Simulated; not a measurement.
Entries from a set of simulations; values are calculated unless marked as measured.

### Water on Al(110) at 330 K (93 atoms): a short ab initio trajectory

The cell holds 93 atoms: 36 Al, 19 O and 38 H. Cell: a = 12.150 Å, b = 8.591 Å, c = 21.057 Å, α = 90.0°, β = 90.0°, γ = 90.0°. It derives from Al (Al(110), 4 layers of 3 x 3 atoms, a = 4.05 A). 19 H2O placed at random, at 0.997 g/cm^3, on a fixed slab of Al(110), 4 layers of 3 x 3 atoms, a = 4.05 A, under 10 A of vacuum; overlaps pushed apart, then 10 ps at 400 K with 12-6 metals of Heinz, Vaia, Farmer and Naik (J. Phys. Chem. C 112, 17281 (2008)); SPC/E water (Berendsen, Grigera and Straatsma, J. Phys. Chem. 91, 6269 (1987)). Snapshot after 20 ps at 330 K and fixed volume. Regions: solid, 36 atoms (36 Al); liquid, 57 atoms (19 O and 38 H). Vacuum lies along c.

- method: Kohn-Sham DFT, PBE+D4, PAW (set soft_2), plane waves
- program: unnamed code
- settings of one run: cutoff 420 eV, 1×2×1 k-mesh, Gaussian occupations, smearing width 0.05 eV
- cost: 2 runs, 7.1 min in all on 8 threads of Arm Neoverse V2, shared host (the runs of this entry)
- notes: The program’s warnings: xc potential rough in thin density. The run spans 0.05 ps, too short for its means to be equilibrium values. 4 levels are partly filled, by over 2 % (on the run’s k-points): no clear gap opens at this level. Levels of broken or missing bonds inside a gap of the host would look the same.
- mean temperature, second half: 408.2 K
- temperature swing, second half: 15.51 K
- free energy per atom: -330.4943 eV/atom
- r.m.s. force component: 0.6567 eV/Å
- wall time of the 2 DFT runs: 7.1 min

Over the second half of 46 fs the temperature averages 408 K, falling from about 429 to 400 K (means over the first and last quarter of that half). The mean temperature of 408 K lies well off the 330 K of the input, so the thermostat hasn't yet brought the run to equilibrium.

[Hosts, paths, dates, database ids (printed as entryN), source tags and the programs' standing remarks are cut or masked in the printed files.]
